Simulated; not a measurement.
**Cost against accuracy in the optics of MoSe2 (model structure)**

Aim: to see which settings the spectrum of MoSe2 (model structure) depends on, and what each costs. The cell was made here by substitution or stacking, whether or not such a phase is known.

Program: an electronic-structure code. Level of theory: DFT, PBE, plane-wave PAW, default files, scalar-relativistic, independent-particle optical response without local fields. Results are calculated unless marked as measured.

## (1) The structure

The cell holds 3 atoms: 1 Mo and 2 Se. Cell: a = 3.394 Å, b = 3.394 Å, c = 30.419 Å, α = 90.0°, β = 90.0°, γ = 60.0°. All S replaced by Se in a single layer of MoS2. Vacuum lies along c. The height across the vacuum is the one that the program set for its solve, not the one typed.

## (2) Relaxation

Spectra hang on bond lengths, so the cell is first brought to its minimum.

This step: DFT, PBE, plane-wave PAW, default files, scalar-relativistic, relaxation.

File input.yaml:

```yaml
crystal:
  lattice:
    - [3.3943956, 0.0, 0.0]
    - [1.6971978, 2.93963283, 0.0]
    - [0.0, 0.0, 19.08115]
  atoms:
    - { symbol: Mo, position: [0.66666667, 0.66666667, 0.5001731] }
    - { symbol: Se, position: [0.0, 0.0, 0.41327313] }
    - { symbol: Se, position: [0.0, 0.0, 0.58672687] }
  periodic: [true, true, false]
kpoints:
  mp_grid: { grid: [9, 9, 1] }
scf:
  occupations: { method: fermi_dirac, width: 0.05 }
hamiltonian:
  xc: pbe
  pseudopotentials: { kind: paw }
output:
  forces: true
  stress: true
relax:
  f_tol: 0.02
  max_steps: 50
  cell: {}
```

Started as:

```console
$ dft run input.yaml --threads 4 --pin off --max-ram 8192MiB --backend cpu --events-out ev --progress --plain --runs-dir out
```

Numbers of over 12 decimals in the logs are rounded to 6 here.

What it wrote:

```text
[...]
cell:  # Å, volume = 290.3471 Å³
    - [3.319848, 0, 0]
    - [1.659924, 2.875073, 0]
    - [0, 0, 30.419393662002]
  atoms:
    - { symbol: Mo, position: [0.666667, 0.666667, 0.313671] }
    - { symbol: Se, position: [-5.659360386251371e-19, 3.7007434016308455e-17, 0.258807] }
    - { symbol: Se, position: [6.616012501899331e-19, 3.700743401630845e-17, 0.368534] }
[key lines of the parts left out:]
SCF converged after 8 iterations
Free energy (F): -15896.226668 eV
Fermi energy:    -4.596164 eV
P = ½ c Tr σ = 0.0008 N/m
```

The job ended after 13 s (4 threads of Arm Neoverse V2, shared host; peak memory 0.56 GiB).

With the open boundary the program solves in a cell lengthened to 30.4 Å along the normal; volumes below are of that cell.

Step by step:

```csv
step,energy less that of the first step (eV),largest force component (eV/Å),volume (Å³)
1,0.0000,0.2094,303.53
2,-0.0373,0.0902,286.54
3,-0.0406,0.0887,290.75
4,-0.0409,0.0237,290.50
5,-0.0409,0.0003,290.35
6*,-0.0406,0.0003,290.35
```

Relaxation steps marked * repeat the geometry before them on a plane-wave basis chosen anew for their cell, so energy and pressure can jump there.

Forces are held to the 6 operations that the run works with; a distortion that breaks them can't arise in this run.

```csv
cell as run,before,after,change
a (Å),3.394,3.320,-2.2 %
b (Å),3.394,3.320,-2.2 %
```

The atoms that moved most (Å, along periodic axes as changes of fractional coordinates times the final cell, across vacuum about the mean position):

```csv
atom,dx,dy,dz,length
Se3,0.000,0.000,0.015,0.015
Se2,0.000,0.000,-0.013,0.013
```

The relaxed structure:

```xyz
3
Lattice="3.3198 0.0000 0.0000 1.6599 2.8751 0.0000 0.0000 0.0000 30.4194" Properties=species:S:1:pos:R:3
Mo    3.3198    1.9167    9.5417
Se    0.0000    0.0000    7.8727
Se    0.0000    0.0000   11.2106
```

The relaxation ends with a largest force component of 3.2e-4 eV/Å.

## (3) Spectrum

The spectrum is a sum over vertical transitions between filled and empty bands at the fixed density, so many empty bands are needed.

This step: DFT, PBE, plane-wave PAW, default files, scalar-relativistic, independent-particle optical response without local fields.

File input.yaml:

```yaml
crystal:
  lattice:
    - [3.3198478681, 0.0, 0.0]
    - [1.659923934, 2.8750725904, 0.0]
    - [0.0, 0.0, 18.34]
  atoms:
    - { symbol: Mo, position: [0.6666666667, 0.6666666667, 0.5000006792] }
    - { symbol: Se, position: [0.0, 0.0, 0.4090009577] }
    - { symbol: Se, position: [0.0, 0.0, 0.5909990423] }
kpoints:
  mp_grid: { grid: [9, 9, 1] }
scf:
  occupations: { method: fixed }
hamiltonian:
  xc: pbe
  pseudopotentials: { kind: paw }
output:
  optics:
    e_range: [0, 10]
    de: 0.05
    sigma: 0.05
    nscf_kmesh: { grid: [18, 18, 1] }
    bands: { spectra_wanted_up_to: 10 }
```

What it wrote:

```text
[...]
Crystal: 3 atoms, lattice volume = 175.052 Å³
Basis set: ecut = 420 eV, 3457 PW (Γ)
Bands: 28, of which v1, the nominal top of the filled ones, is band 23 counted from 1 (22 counted from 0)
[...]
k-points: 12 of 81 (time reversal used)
[...]
SCF 1 converged in 10 iterations: F = -15896.226686 eV  dr2 = 1.17e-12
[...]
SCF converged after 10 iterations
Free energy (F): -15896.226686 eV
[...]
Fermi energy:    0.689273 eV
[...]
(head of the table of spectra)
# eps_inf(xx yy zz) = 6.803813 6.803813 3.909975
# eps_inf_bands = all
# eps_inf_summed_bands(xx yy zz) = 6.749880 6.749880 3.863004
# eps_inf_completed(xx yy zz) = 6.803813 6.803813 3.909975
# k_sum = mesh_cells
# eps2_relative_error = 0.0016
# eps_inf_relative_error = 0.0039
# f_sum_n_eff(xx yy zz) = 20.311676 20.311676 20.757531 of n_electrons = 46.000000
# f_sum_n_eff_momentum_only(xx yy zz) = 18.606114 18.606114 18.901215
# n_bands = 45
# n_bands_set_by = photon_energy
# valid_up_to_ev = 13.181458
# evaluated_top_ev = 77.650000
# all_electron_strengths = true
# band_completion = completed
# lanczos_steps = 10
# wanted_up_to_ev = 10.000000
# change_inside_cells = 0.0016 (estimated)
```

It took 32 s on 4 threads; peak memory 1.1 GiB; 2 min of CPU time.

Read-outs, printed or worked out from the files:

- static polarisability along x: 8.470 Å
- onset (0.5 % absorbance, or the direct gap if higher): 1.449 eV
- strongest absorbance peak: 2.367 eV
- peak absorbance: 25.63 %
- least direct gap on the mesh: 1.449 eV
- bands summed: 45
- spectra valid up to: 13.18 eV
- program's estimate of the k-sum error in Im epsilon: 0.16 %
- electrons in the f-sum: 20.31

The absorbance of the free sheet, E ∥ x or y has structure finer than the step of the table below, so its rows give means over 0.25 eV, whole bins alone (the curve runs from 0 to 10 eV). Peaks (eV: height): 2.350: 25.2, 3.000: 24.2, 3.900: 23.0, 4.650: 18.2, 5.850: 19.0, 8.000: 9.06, 9.750: 18.2.

Absorbance of the free sheet, E ∥ x or y against photon energy; means over each step:

```csv
photon energy (eV),"absorbance of the free sheet, E ∥ x or y (%)"
1.00,0
1.25,0.0213
1.50,3.22
1.75,4.66
2.00,5.73
2.25,14.6
2.50,20.0
2.75,11.0
3.00,20.1
3.25,20.1
3.50,14.9
3.75,16.0
4.00,19.6
4.25,14.9
4.50,14.9
4.75,15.8
5.00,13.7
5.25,13.7
5.50,15.3
5.75,17.6
6.00,12.7
6.25,9.65
6.50,5.52
6.75,7.85
7.00,7.29
7.25,6.16
7.50,3.39
7.75,6.59
8.00,8.12
8.25,6.08
8.50,6.98
8.75,7.80
9.00,8.65
9.25,11.0
9.50,15.1
9.75,17.3
```

## (4) Spin-orbit coupling

Does spin-orbit coupling matter here? It needs spinor wave functions, so it costs several times more.

This step: DFT, PBE, plane-wave PAW, default files, with spin-orbit coupling, independent-particle optical response without local fields.

input.yaml, as its differences from that of step 3:

```diff
@@ -15,3 +15,6 @@
   xc: pbe
-  pseudopotentials: { kind: paw }
+  pseudopotentials: { kind: paw_fr }
+magnetization:
+  noncollinear: true
+  spin_orbit: true
 output:
```

What it wrote:

```text
[...]
Crystal: 3 atoms, lattice volume = 175.052 Å³
Basis set: ecut = 420 eV, 3457 PW (Γ)
Bands: 56, of which v1, the nominal top of the filled ones, is band 46 counted from 1 (45 counted from 0)
[...]
k-points: 12 of 81 (time reversal used)
[...]
SCF 1 converged in 11 iterations: F = -15897.724679 eV  dr2 = 3.72e-12
[...]
SCF converged after 11 iterations
Magnetization: |M| = 0.0000 μB,  M = (+0.0000, +0.0000, +0.0000) μB
[...]
Free energy (F): -15897.724679 eV
[...]
Fermi energy:    0.788729 eV
[...]
(head of the table of spectra)
# eps_inf(xx yy zz) = 6.826657 6.826657 3.910059
# eps_inf_bands = all
# eps_inf_summed_bands(xx yy zz) = 6.769153 6.769153 3.858376
# eps_inf_completed(xx yy zz) = 6.826657 6.826657 3.910059
# k_sum = mesh_cells
# eps2_relative_error = 0.0013
# eps_inf_relative_error = 0.0039
# f_sum_n_eff(xx yy zz) = 20.148493 20.148493 20.571643 of n_electrons = 46.000000
# f_sum_n_eff_momentum_only(xx yy zz) = 18.463430 18.463430 18.735785
# n_bands = 88
# n_bands_set_by = photon_energy
# valid_up_to_ev = 12.879824
# evaluated_top_ev = 77.100000
# all_electron_strengths = true
# band_completion = completed
# lanczos_steps = 11
# wanted_up_to_ev = 10.000000
# change_inside_cells = 0.0017 (estimated)
```

The job ended after 3.8 min (4 threads; peak memory 2.1 GiB; 15 min of CPU time).

Read-outs, printed or worked out from the files:

* static polarisability along x: 8.504 Å
* onset (0.5 % absorbance, or the direct gap if higher): 1.341 eV
* strongest absorbance peak: 2.443 eV
* peak absorbance: 26.89 %
* least direct gap on the mesh: 1.341 eV
* bands summed: 88
* spectra valid up to: 12.88 eV
* program's estimate of the k-sum error in Im epsilon: 0.13 %
* electrons in the f-sum: 20.15

The absorbance of the free sheet has structure finer than the step of the table below, so its rows give means over 0.25 eV, whole bins alone (the curve runs from 0 to 10 eV). Peaks (eV: height): base run 2.350: 25.2, 3.000: 24.2, 3.900: 23.0, 4.650: 18.2, 5.850: 19.0, 8.000: 9.06, 9.750: 18.2; spin-orbit coupling 2.450: 26.8, 3.000: 23.6, 3.300: 20.9, 3.900: 20.7, 5.850: 19.9, 6.750: 8.26, 9.800: 17.8.

The runs together. Table of absorbance of the free sheet by photon energy; means over each step:

```csv
photon energy (eV),base run (%),spin-orbit coupling (%)
1.00,0,0
1.25,0.0213,0.381
1.50,3.22,2.93
1.75,4.66,4.66
2.00,5.73,5.86
2.25,14.6,14.9
2.50,20.0,20.2
2.75,11.0,12.0
3.00,20.1,20.0
3.25,20.1,19.4
3.50,14.9,15.2
3.75,16.0,15.9
4.00,19.6,18.0
4.25,14.9,15.9
4.50,14.9,15.3
4.75,15.8,15.6
5.00,13.7,13.2
5.25,13.7,13.8
5.50,15.3,15.2
5.75,17.6,17.2
6.00,12.7,13.1
6.25,9.65,9.86
6.50,5.52,5.75
6.75,7.85,7.93
7.00,7.29,7.59
7.25,6.16,5.72
7.50,3.39,3.77
7.75,6.59,6.71
8.00,8.12,7.96
8.25,6.08,6.19
8.50,6.98,6.80
8.75,7.80,7.95
9.00,8.65,8.63
9.25,11.0,11.0
9.50,15.1,15.2
9.75,17.3,17.2
```

The static polarisability goes from 8.47 to 8.50 Å, the least direct gap goes from 1.45 to 1.34 eV, the onset goes from 1.45 to 1.34 eV and the strongest peak goes from 2.37 to 2.44 eV, at 7.2 times the base run's time.

## (5) Summary of results

```json
{"static polarisability along x": "8.47 Å", "onset (0.5 % absorbance, or the direct gap if higher)": "1.45 eV", "strongest absorbance peak": "2.37 eV", "peak absorbance": "25.6 %"}
```

In words: The static polarisability changes by under 1 % in “spin-orbit coupling”. Lines 0.05 eV wide carry a tail of absorption under the direct gap, past the threshold already at 1.40 eV. Excitons and phonon-assisted transitions are missing, and so are local fields; PBE gaps are as a rule too small, which pulls the onset down and the polarisability up. In the base run ε includes the program's bounded estimate of what the bands above those summed add. In the base run the cell is 18.3 Å high, and the in-plane polarisability is (ε − 1) times that height over 4π; a run in another cell uses its own height.

[Logs are printed without paths, hosts, clocks, repeated set-up lines and the standing remarks that a program may print on its own settings, such as how far it seeks lower states.]

[Hosts, paths, dates, database ids (printed as entryN), source tags and the programs' standing remarks are cut or masked in the printed files.]
